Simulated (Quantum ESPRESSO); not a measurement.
System: Pt (Fm-3m), space group Fm-3m.

It takes space group Fm-3m (No. 225, cubic). The conventional cell has a = 3.916 Å, b = 3.916 Å, c = 3.916 Å, α = 90.00°, β = 90.00°, γ = 90.00°. Nearest to Pt lie 12 Pt at 2.77 Å.

```cif
data_structure
_symmetry_space_group_name_H-M 'P 1'
_symmetry_Int_Tables_number 1
_cell_length_a 2.7689
_cell_length_b 2.7689
_cell_length_c 2.7689
_cell_angle_alpha 60.000
_cell_angle_beta 60.000
_cell_angle_gamma 60.000
_cell_volume 15.01
loop_
_atom_site_label
_atom_site_type_symbol
_atom_site_fract_x
_atom_site_fract_y
_atom_site_fract_z
_atom_site_occupancy
Pt1 Pt 0.00000 0.00000 0.00000 1
```

Method: DFT PBEsol, scalar-relativistic, plane waves, PseudoDojo 0.4.1 norm-conserving pseudopotentials (Quantum ESPRESSO 7.5). Run with cutoff 1142.9 eV, cold occupations, smearing width 0.2721 eV, n Wannier 9, projections Pt: s;p;d, frozen window top 2.5 eV over the Fermi level, coarse k mesh 8×8×8, 4×4×4 q-mesh, 12×12×12 k-mesh, fine q mesh 10×10×10, fine mesh 20×20×20, delta width 0.15 eV, window 0.61 eV. The last refinement of the mesh moved the resistivity by 8 %, so it is not converged, and no rank of the meshes against a measured value means much. Spin–orbit coupling is left out, though Pt is heavy. The q mesh of ph.x (4×4×4), the k mesh and smearing of the ground state (12×12×12) and EPW's coarse k mesh (8×8×8) were not varied.

**Question.** Predict the a2F against phonon energy.

λ = 2∫α²F(ω)/ω dω weights soft modes most: the lower half of the spectrum holds 41 % of the area but 58 % of λ. The coupling constant from the curve is λ = 0.57; modes below 11.3 meV give half. Distinct peaks of the a2F stand at 8.5, 11.9, 16.7 and 21.5 meV; the one at 11.9 meV is strongest.

The a2F has structure finer than the step of the table below, so its rows give means over 1 meV, whole bins alone (the curve runs from 0.054 to 26.9 meV). Peaks (meV: height): 8.5: 0.236, 11.9: 0.413, 16.7: 0.189, 21.5: 0.155.

Table of a2F by phonon energy; means over each step:

```
phonon energy (meV)      a2F
                  1   7.5e-4
                  2   0.0165
                  3   0.0314
                  4   0.0245
                  5    0.100
                  6   0.0736
                  7    0.100
                  8    0.158
                  9    0.158
                 10    0.174
                 11    0.286
                 12    0.376
                 13    0.326
                 14    0.283
                 15    0.170
                 16    0.155
                 17    0.164
                 18   0.0637
                 19   0.0458
                 20   0.0716
                 21    0.123
                 22    0.131
                 23   0.0670
                 24   0.0197
                 25  0.00132
                 26   3.7e-6
```

Wall times in the study that this comes from, which may hold more runs than are used here (PBEsol, Pt, 1 atom, cutoff 1142.9 eV), all on 8 MPI ranks of Arm Neoverse V2, shared host:

| program | run | k-mesh | q-mesh | fine q-mesh | dense mesh | runs | wall time |
| --- | --- | --- | --- | --- | --- | --- | --- |
| Quantum ESPRESSO's pw.x | cell relaxation | 12×12×12 | – | – | – | 1 | 6.7 s |
| Quantum ESPRESSO's pw.x | SCF | 12×12×12 | – | – | – | 1 | 2.5 s |
| Quantum ESPRESSO's ph.x | phonons by linear response | 12×12×12 | 4×4×4 | – | – | 1 | 8.1 min |
| Quantum ESPRESSO's pw.x | bands at fixed density | – | – | – | – | 1 | 3.1 s |
| Quantum ESPRESSO's pw.x | states at fixed density | 8×8×8 | – | – | – | 1 | 27 s |
| Quantum ESPRESSO's epw.x | Wannier functions and couplings on the coarse meshes | 8×8×8 | 4×4×4 | – | – | 1 | 4.1 min |
| Quantum ESPRESSO's epw.x | Eliashberg function and coupling | 8×8×8 | 4×4×4 | 10×10×10 | 20×20×20 | 1 | 90 s |
| Quantum ESPRESSO's epw.x | resistivity from the Boltzmann equation | 8×8×8 | 4×4×4 | 12×12×12 | 24×24×24 | 1 | 1.7 min |
| Quantum ESPRESSO's epw.x | resistivity from the Boltzmann equation (altered settings) | 8×8×8 | 4×4×4 | 8×8×8 | 8×8×8 | 1 | 19 s |
| Quantum ESPRESSO's epw.x | resistivity from the Boltzmann equation | 8×8×8 | 4×4×4 | 16×16×16 | 32×32×32 | 1 | 5.8 min |
| Quantum ESPRESSO's epw.x | Eliashberg function and coupling | 8×8×8 | 4×4×4 | 16×16×16 | 32×32×32 | 2 | 6.2 to 7.5 min each |
| Quantum ESPRESSO's epw.x | resistivity from the Boltzmann equation | 8×8×8 | 4×4×4 | 20×20×20 | 40×40×40 | 1 | 17 min |

Each time is that of one step. Some steps read the files of earlier runs, which need not all be listed here.

[The logs of pw.x and epw.x are selected lines.]

[Logs are printed without paths, hosts, clocks, repeated set-up lines and the standing remarks that a program may print on its own settings, such as how far it seeks lower states.]

[Hosts, paths, dates, database ids (printed as entryN), source tags and the programs' standing remarks are cut or masked in the printed files.]
